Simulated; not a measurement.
# A failed many-body run on BiTeI (P3m1)

What is wrong with this input for BiTeI (P3m1)?

Calculated with an electronic-structure code; G0W0 on LDA, plane waves, PAW; PAW set soft_1.

### 1. The starting structure

The structure is trigonal, space group P3m1 (No. 156). The conventional cell has a = 4.339 Å, b = 4.339 Å, c = 6.854 Å, α = 90.00°, β = 90.00°, γ = 120.00°. Bi has 3 Te at 3.02 Å and 3 I at 3.25 Å nearest. Nearest to Te lie 3 Bi at 3.02 Å. I has 3 Bi at 3.25 Å nearest. Farther neighbours and most contacts between anions are not listed.

As a file:

```cif
data_structure
_symmetry_space_group_name_H-M 'P3m1'
_symmetry_Int_Tables_number 156
_cell_length_a 4.3391
_cell_length_b 4.3391
_cell_length_c 6.8540
_cell_angle_alpha 90.000
_cell_angle_beta 90.000
_cell_angle_gamma 120.000
_cell_volume 111.76
loop_
_atom_site_label
_atom_site_type_symbol
_atom_site_symmetry_multiplicity
_atom_site_Wyckoff_symbol
_atom_site_fract_x
_atom_site_fract_y
_atom_site_fract_z
_atom_site_occupancy
Bi1 Bi 1 a 0.00000 0.00000 0.92104 1
Te1 Te 1 c 0.66667 0.33333 0.67494 1
I1 I 1 b 0.33333 0.66667 0.22332 1
```

Geometry: measured lattice cell, ions relaxed with LDA; the structure entry is the Materials Project's. The runs that relaxed it are not among those shown. Spin-orbit coupling is left out unless a step names it.

### 2. First try

Input file input.yaml:

```yaml
crystal:
  lattice:
    - [4.3391, 0.0, 0.0]
    - [-2.16955, 3.757771, 0.0]
    - [0.0, 0.0, 6.854]
  atoms:
    - { symbol: Bi, position: [0.0, 0.0, 0.921036962] }
    - { symbol: Te, position: [0.6666666667, 0.3333333333, 0.6749445751] }
    - { symbol: I, position: [0.3333333333, 0.6666666667, 0.2233184529] }
kpoints:
  mp_grid: { grid: [6, 6, 2] }
hamiltonian:
  xc: lda
  pseudopotentials: { kind: paw, paw: { folder: soft_1 }, xc_functional: pbe }
scf:
  occupations: { method: fixed }
gw:
  n_empty_bands: 4
  ecut_chi: 40
  qp_bands: [v2, c2]
  qp_kpoints: band_edges
  screening: { model: contour_deformation }
```

Run with:

```sh
> dft run input.yaml --threads 3 --pin off --max-ram 92160MiB --backend cuda --events-out ev --progress --plain --runs-dir out --devices 1 --max-vram 13GiB
```

Numbers of over 12 decimals in the logs are rounded to 6 here.

Log:

```text
GPUs: using 1 of 1 available (devices: 1).
Engine: dft, x86_64-unknown-linux-gnu
Pseudopotentials: kind: paw
Pseudopotential: Bi, paw, valence charge 15, recommended cutoff 420 eV (normal), soft_1/Bi.paw
Pseudopotential: Te, paw, valence charge 16, recommended cutoff 420 eV (normal), soft_1/Te.paw
Pseudopotential: I, paw, valence charge 17, recommended cutoff 420 eV (normal), soft_1/I.paw
Functional definition: SPW92
  exchange = slater_x
  correlation = pw_c
device memory: the entry about to start is reckoned to put 0.9 GiB on a device that reports 57.7 GiB free (of which the cap on the GPU budget leaves the run 13.0 GiB)
GPU FFT provider: cuFFT
GPU libraries: cuBLAS 13.8.2, cuFFT 12.4.0, cuSOLVER 12.3.4
Crystal: 3 atoms, lattice volume = 111.757 Å³
Basis set: ecut = 420 eV, 2213 PW (Γ)
Bands: 29, of which v1, the nominal top of the filled ones, is band 24 counted from 1 (23 counted from 0)
Symmetry: 6 space group operations
Space group: P3m1 (ITA 156), of the structure as read, at distance tolerance 4.8e-5 Å
k-points: 14 of 72 (time reversal used)
Non-local potential: Bi, projectors of the file, l = 0: 2, l = 1: 2, l = 2: 2, l = 3: 1
Non-local potential: Te, projectors of the file, l = 0: 2, l = 1: 2, l = 2: 2, l = 3: 1
Non-local potential: I, projectors of the file, l = 0: 2, l = 1: 2, l = 2: 2, l = 3: 1
PAW form: soft (Blöchl's): semilocal exchange-correlation on the pseudo side does not see the compensation charge
PAW frozen core: Bi, regenerated for the run's functional, and the local potential with it (the file was generated under x = pbe(κ = 0.804, μ = 0.219515), c = pbe(β = 0.066725))
PAW frozen core: Te, regenerated for the run's functional, and the local potential with it (the file was generated under x = pbe(κ = 0.804, μ = 0.219515), c = pbe(β = 0.066725))
PAW frozen core: I, regenerated for the run's functional, and the local potential with it (the file was generated under x = pbe(κ = 0.804, μ = 0.219515), c = pbe(β = 0.066725))
PAW one-centre angular grid: Bi, 590 points (default); XC on 64 Gauss nodes
PAW one-centre angular grid: Te, 590 points (default); XC on 64 Gauss nodes
PAW one-centre angular grid: I, 590 points (default); XC on 64 Gauss nodes
Initial density: superposition of atomic densities (chi_scale 0.1, normalization cell, long waves kept (reshape's long-wave potential 0.16 eV rms))
Initial wavefunctions: pseudopotential atomic-orbital guess
GPU buffer pool allocated for 43200 grid points (all kernels)
GPU transforms: local potential and band sums: pruned to the plane-wave sphere, on 30×30×45
Functional: x = slater, c = lda
SCF iter   1: F=—  HF=-26274.070321 eV  |F-HF|=—  |Δ(HF+E_count)|=         —  Δρ=4.55e-2  dr2=1.19e1  ethr=3.10e-3  ⟨swp⟩=5.0  Hψ=1507  notcnv=0  defer=33
preconditioner: auto → Resta (q_TF=auto, 2.370 Å⁻¹)  ε∞=3.8  [insulator: Δε(μ)=1.020 eV  Ē_g=8.847 eV  n_scr=22 (ndim 8)  ℏωp=14.9 eV  f_vac=0.036  ε∞_Penn≈3.8]
SCF iter   2: F=—  HF=-26272.022107 eV  |F-HF|=—  |Δ(HF+E_count)|=    2.05e0  Δρ=1.10e-2  dr2=1.20e-1  ethr=3.10e-3  ⟨swp⟩=4.4  Hψ=963  notcnv=0  defer=35
SCF iter   3: F=—  HF=-26272.026231 eV  |F-HF|=—  |Δ(HF+E_count)|=   4.12e-3  Δρ=6.34e-3  dr2=3.84e-2  ethr=2.49e-4  ⟨swp⟩=2.3  Hψ=738  notcnv=0  defer=38
SCF iter   4: F=—  HF=-26272.032413 eV  |F-HF|=—  |Δ(HF+E_count)|=   6.18e-3  Δρ=7.62e-4  dr2=7.70e-4  ethr=8.00e-5  ⟨swp⟩=2.2  Hψ=553  notcnv=0  defer=40
SCF iter   5: F=—  HF=-26272.032395 eV  |F-HF|=—  |Δ(HF+E_count)|=   1.83e-5  Δρ=2.13e-4  dr2=1.14e-4  ethr=1.61e-6  ⟨swp⟩=2.3  Hψ=687  notcnv=0  defer=40
SCF iter   6: F=—  HF=-26272.032418 eV  |F-HF|=—  |Δ(HF+E_count)|=   2.36e-5  Δρ=8.33e-5  dr2=2.76e-5  ethr=2.37e-7  ⟨swp⟩=2.1  Hψ=513  notcnv=0  defer=39
SCF iter   7: F=—  HF=-26272.032415 eV  |F-HF|=—  |Δ(HF+E_count)|=   3.28e-6  Δρ=2.42e-5  dr2=1.42e-6  ethr=5.76e-8  ⟨swp⟩=2.0  Hψ=466  notcnv=0  defer=36
[...]
E_local      = -5366.566278  (includes V_loc(G=0)·N_el)
  E_nonlocal   = 605.261892
  E_hartree    = 2381.348343
  E_xc         = -381.082415
  E_vxc        = -346.279277  (∫ρ·V_xc dr)
  E_paw        = -19495.480939  (= ΣΔE_a)
  E_vpaw       = -1023.356887  (= ΣTr[D̂ρ^β])
  E_aug_tail   = -0.002174  (compensation charges beyond the density's cutoff)
  E_ewald      = -4603.092693
  E_core_change = 1.455012  (= ΣΔE_core)
  E_smearing   = -0.000000  (= −TS)
  E_closure    = 0.000000  (closes the sum)
  Σ components = -26272.032416   (vs F -26272.032416, Δ=0.00e0)
--- Band table (eV; the first three rows and the last of 14) ---
  k-point 0: bands = [... 20 lower, 5.7107, 6.1986, 6.1986, 6.2768, 8.6019, 9.1446, 9.1446, 12.9342, ... 1 higher]
  k-point 1: bands = [... 20 lower, 5.6066, 6.4222, 6.4222, 7.0369, 8.1500, 8.8585, 8.8585, 12.4898, ... 1 higher]
  k-point 2: bands = [... 20 lower, 5.1611, 6.3202, 6.3578, 6.8144, 8.6730, 9.3528, 9.3669, 12.4868, ... 1 higher]
  k-point 13: bands = [... 20 lower, 3.3696, 6.0458, 6.2733, 6.6020, 8.9993, 9.4981, 9.9593, 13.6489, ... 1 higher]
--- G₀W₀: contour deformation, 6 samples at zero and on the imaginary axis and 1 off it, 72 q-points, 4 empty bands' worth ---
  eigenvalues of the whole cell's RPA ε∞ on this k-mesh (on a slab, of 1 + 4πα/V) = 8.1843, 13.8179, 13.8179; static W/v taken at q = 0 is 0.094177
  gw.qp_kpoints: band_edges: 10 of 14 stored k-points solved, in 1 pass; an edge of the gap read off the rows below is read off those points alone
    valence top: of the k-points left out ik 8 came nearest to being solved in a further pass, in band 24 (counted from 1, as in the quasiparticle table): it holds the edge there only if its correction is more favourable than any solved in that band by at least 0.525 eV; those differ by 0.476 eV
    conduction bottom: of the k-points left out ik 8 came nearest to being solved in a further pass, in band 25 (counted from 1, as in the quasiparticle table): it holds the edge there only if its correction is more favourable than any solved in that band by at least 1.193 eV; those differ by 0.092 eV
  `?` marks the rows in doubt; gw_qp.tsv's column doubts and the gw_qp event give each row's grounds
    ik  band        ε_KS         Σx   Σc(E_QP)       V_xc       Z   E_QP_lin       E_QP  E_QP is
     0    23      6.1986   -15.9976     2.4102   -14.4373  0.7395     7.0309     7.0484  root
     0    24      6.2768   -15.4070     2.2785   -14.1244  0.7371     7.2495     7.2727  root
     0    25      8.6019    -9.8110    -1.8916   -13.4107  0.7764    10.3840    10.3099  root
     0    26      9.1446   -10.3296    -2.0017   -14.0489  0.7620    10.9532    10.8622  root
     1    23      6.4222   -16.2686     2.3752   -14.7430  0.7456     7.2553     7.2718  root
     1    24      7.0369   -15.1195     1.6773   -14.6499  0.7633     8.2228     8.2447  root
     1    25      8.1500   -10.0289    -1.7171   -13.4855  0.7856     9.9536     9.8895  root
     1    26      8.8585   -10.0693    -1.8401   -13.6141  0.7696    10.6409    10.5632  root
     2    23      6.3578   -16.5916     2.5285   -14.8637  0.7403     7.1426     7.1583  root
     2    24      6.8144   -16.0681     2.2112   -14.8692  0.7503     7.8063     7.8267  root
     2    25      8.6730    -9.6378    -1.9300   -13.3108  0.7781    10.4943    10.4160  root
     2    26      9.3528   -10.1500    -2.1659   -14.0948  0.7642    11.2365    11.1316  root ?
     3    23      6.1622   -16.2886     2.5614   -14.4971  0.7347     6.9165     6.9322  root
     3    24      6.6768   -15.2144     1.9687   -14.3159  0.7523     7.7255     7.7470  root
     3    25      8.9658   -10.4327    -1.9008   -14.1175  0.7741    10.8392    10.7498  root
[...]
4    26      9.5865    -9.9469    -2.1840   -13.8663  0.7596    11.4296    11.3220  root ?
[...]
6    26      9.6078    -9.7537    -2.1769   -13.6599  0.7619    11.4448    11.3372  root ?
[...]
9    26     10.1098   -10.2693    -2.5184   -14.5251  0.7437    11.9764    11.8472  root ?
[...]
11    24      6.3970   -16.1294     2.3835   -14.6346  0.7416     7.2672     7.2858  root
    11    25      9.3055    -9.3265    -2.1285   -13.1841  0.7714    11.1278    11.0346  root
    11    26      9.7466    -9.3833    -2.3489   -13.4971  0.7627    11.6294    11.5116  root ?
    13    23      6.2733   -16.3692     2.6333   -14.5103  0.7324     7.0316     7.0477  root
    13    24      6.6020   -16.3530     2.3281   -14.9575  0.7468     7.5155     7.5346  root
    13    25      8.9993    -8.9079    -2.0646   -12.6878  0.7764    10.7957    10.7145  root
    13    26      9.4981    -9.1231    -2.2858   -13.1968  0.7707    11.3970    11.2860  root ?
[key lines of the parts left out:]
SCF converged after 8 iterations
Free energy (F): -26272.032416 eV
Fermi energy:    7.036900 eV
```

Wall time 8.1 s (1 × NVIDIA H100 80GB HBM3 (shared by 6 runs) with 3 threads of AMD EPYC 7R13 (Zen 3), shared host); peak memory 1 GiB; 6.3 s of CPU time.

**Diagnosis.**

The run ended normally, though the input holds a fault or crude settings.

The fault: four empty bands in G0W0. The sums over empty states are cut off almost at the gap, so screening and correlation are far from complete.

It printed a gap of 1.64 eV, which is an artefact of the settings.

### 3. A better input

Now the one-shot GW correction: screening in the RPA, then the self-energy of the levels asked for. This step takes PAW set soft_1 files.

input.yaml, as its differences from that of step 2:

```diff
@@ -17,4 +17,4 @@
 gw:
-  n_empty_bands: 4
-  ecut_chi: 40
+  n_empty_bands: 333
+  ecut_chi: 120
   qp_bands: [v2, c2]
```

Log:

```text
GPUs: using 1 of 1 available (devices: 1).
[...]
GPU FFT provider: cuFFT
GPU libraries: cuBLAS 13.8.2, cuFFT 12.4.0, cuSOLVER 12.3.4
Crystal: 3 atoms, lattice volume = 111.757 Å³
Basis set: ecut = 420 eV, 2213 PW (Γ)
Bands: 29, of which v1, the nominal top of the filled ones, is band 24 counted from 1 (23 counted from 0)
[... 1 set-up line as in the run before ...]
[...]
k-points: 14 of 72 (time reversal used)
[...]
GPU buffer pool allocated for 43200 grid points (all kernels)
[...]
SCF iter   1: F=—  HF=-26274.070321 eV  |F-HF|=—  |Δ(HF+E_count)|=         —  Δρ=4.55e-2  dr2=1.19e1  ethr=3.10e-3  ⟨swp⟩=5.0  Hψ=1507  notcnv=0  defer=33
[...]
SCF iter   8: F=-26272.032416 eV  HF=-26272.032416 eV  |F-HF|=1.61e-8  |Δ(HF+E_count)|=   4.22e-7  Δρ=6.87e-6  dr2=7.71e-8  ethr=2.08e-10  ⟨swp⟩=13.4  Hψ=2306  notcnv=0
SCF 1 converged in 8 iterations: F = -26272.032416 eV  dr2 = 7.71e-8
[...]
0    23      6.1986   -15.9976     1.2537   -14.4373  0.7384     5.8898     5.8919  root
     0    24      6.2768   -15.4070     1.0783   -14.1244  0.7372     6.0715     6.0725  root
     0    25      8.6019    -9.8110    -3.3109   -13.4107  0.7645     8.8920     8.8907  root
     0    26      9.1446   -10.3296    -3.4052   -14.0489  0.7541     9.4607     9.4587  root
     1    23      6.4222   -16.2686     1.2065   -14.7430  0.7422     6.1009     6.1031  root
     1    24      7.0369   -15.1195     0.3236   -14.6499  0.7545     6.8906     6.8909  root
     1    25      8.1500   -10.0289    -3.1474   -13.4855  0.7737     8.4606     8.4592  root
     1    26      8.8585   -10.0693    -3.2400   -13.6141  0.7605     9.1648     9.1633  root
[...]
13    23      6.2733   -16.3692     1.5134   -14.5103  0.7329     5.9248     5.9278  root
    13    24      6.6020   -16.3530     1.1219   -14.9575  0.7436     6.3268     6.3283  root
    13    25      8.9993    -8.9079    -3.4777   -12.6878  0.7639     9.3031     9.3014  root
    13    26      9.4981    -9.1231    -3.7273   -13.1968  0.7581     9.8471     9.8444  root
[key lines of the parts left out:]
SCF converged after 8 iterations
Free energy (F): -26272.032416 eV
Fermi energy:    7.036900 eV
```

The job ended after 26 s (1 × NVIDIA H100 80GB HBM3 (shared by 6 runs) with 3 threads; peak memory 1.5 GiB).

Numbers from this step:

| Item | Value |
| --- | --- |
| bands summed | 357 |
| RPA ε∞ on this mesh (eigenvalues) | 9.559, 13.93, 13.93 |
| plane waves in the screening matrix | 313 |
| q-points in the mesh | 72 |
| G0W0 gap on the mesh | 1.568 eV |
| k of the valence top | 0, 0, -0.5 |
| k of the conduction bottom | 0, 0, -0.5 |
| starting gap on the mesh | 1.113 eV |
| Z at the valence top | 0.7545 |
| Z at the conduction bottom | 0.7737 |
| least direct G0W0 gap on the computed points | 1.568 eV |

The gap on the mesh goes from 1.11 eV to 1.57 eV, a correction of +0.46 eV. Between the two edge states, bare exchange in place of the xc potential would open the gap by 3.93 eV, and correlation takes back 3.47 eV.

### 4. Summary of results

```json
{
 "first try": "converged after 8.1 s",
 "better run": "G0W0 gap on the mesh 1.57 eV (6×6×2 mesh, 333 empty bands, screening to 120 eV, PAW set soft_1 files)"
}
```

In words: The second run differs in: empty bands and screening cutoff (eV). Bands and cutoff are finite, so the gap is not at the basis limit. The miss can reach some tenths of an eV and take either sign; the mesh is an error of its own. The 6×6×2 mesh is coarse for this cell (its supercell is 14 Å along the shortest edge). The RPA ε∞ on it, from the LDA start, is 9.56 and 13.93; such meshes misread the long-range screening, most where the gap is narrow. Where an edge is built on 6p states of lead, bismuth or thallium, scalar-relativistic gaps usually stand too wide, by a few tenths to over one eV. The many-body steps are scalar-relativistic: spin-orbit coupling is not in them.

[Paths, hosts, dates, memory and timing lines, banners, echoed tables and standing remarks are left out of the program output.]

[Logs are printed without paths, hosts, clocks, repeated set-up lines and the standing remarks that a program may print on its own settings, such as how far it seeks lower states.]

[Runs of the session that timed out or met a known fault of the program may be left out.]

[Cells called generated may have been cut or substituted from an entry of the Crystallography Open Database or the Materials Project.]

[Hosts, paths, dates, database ids (printed as entryN), source tags and the programs' standing remarks are cut or masked in the printed files.]
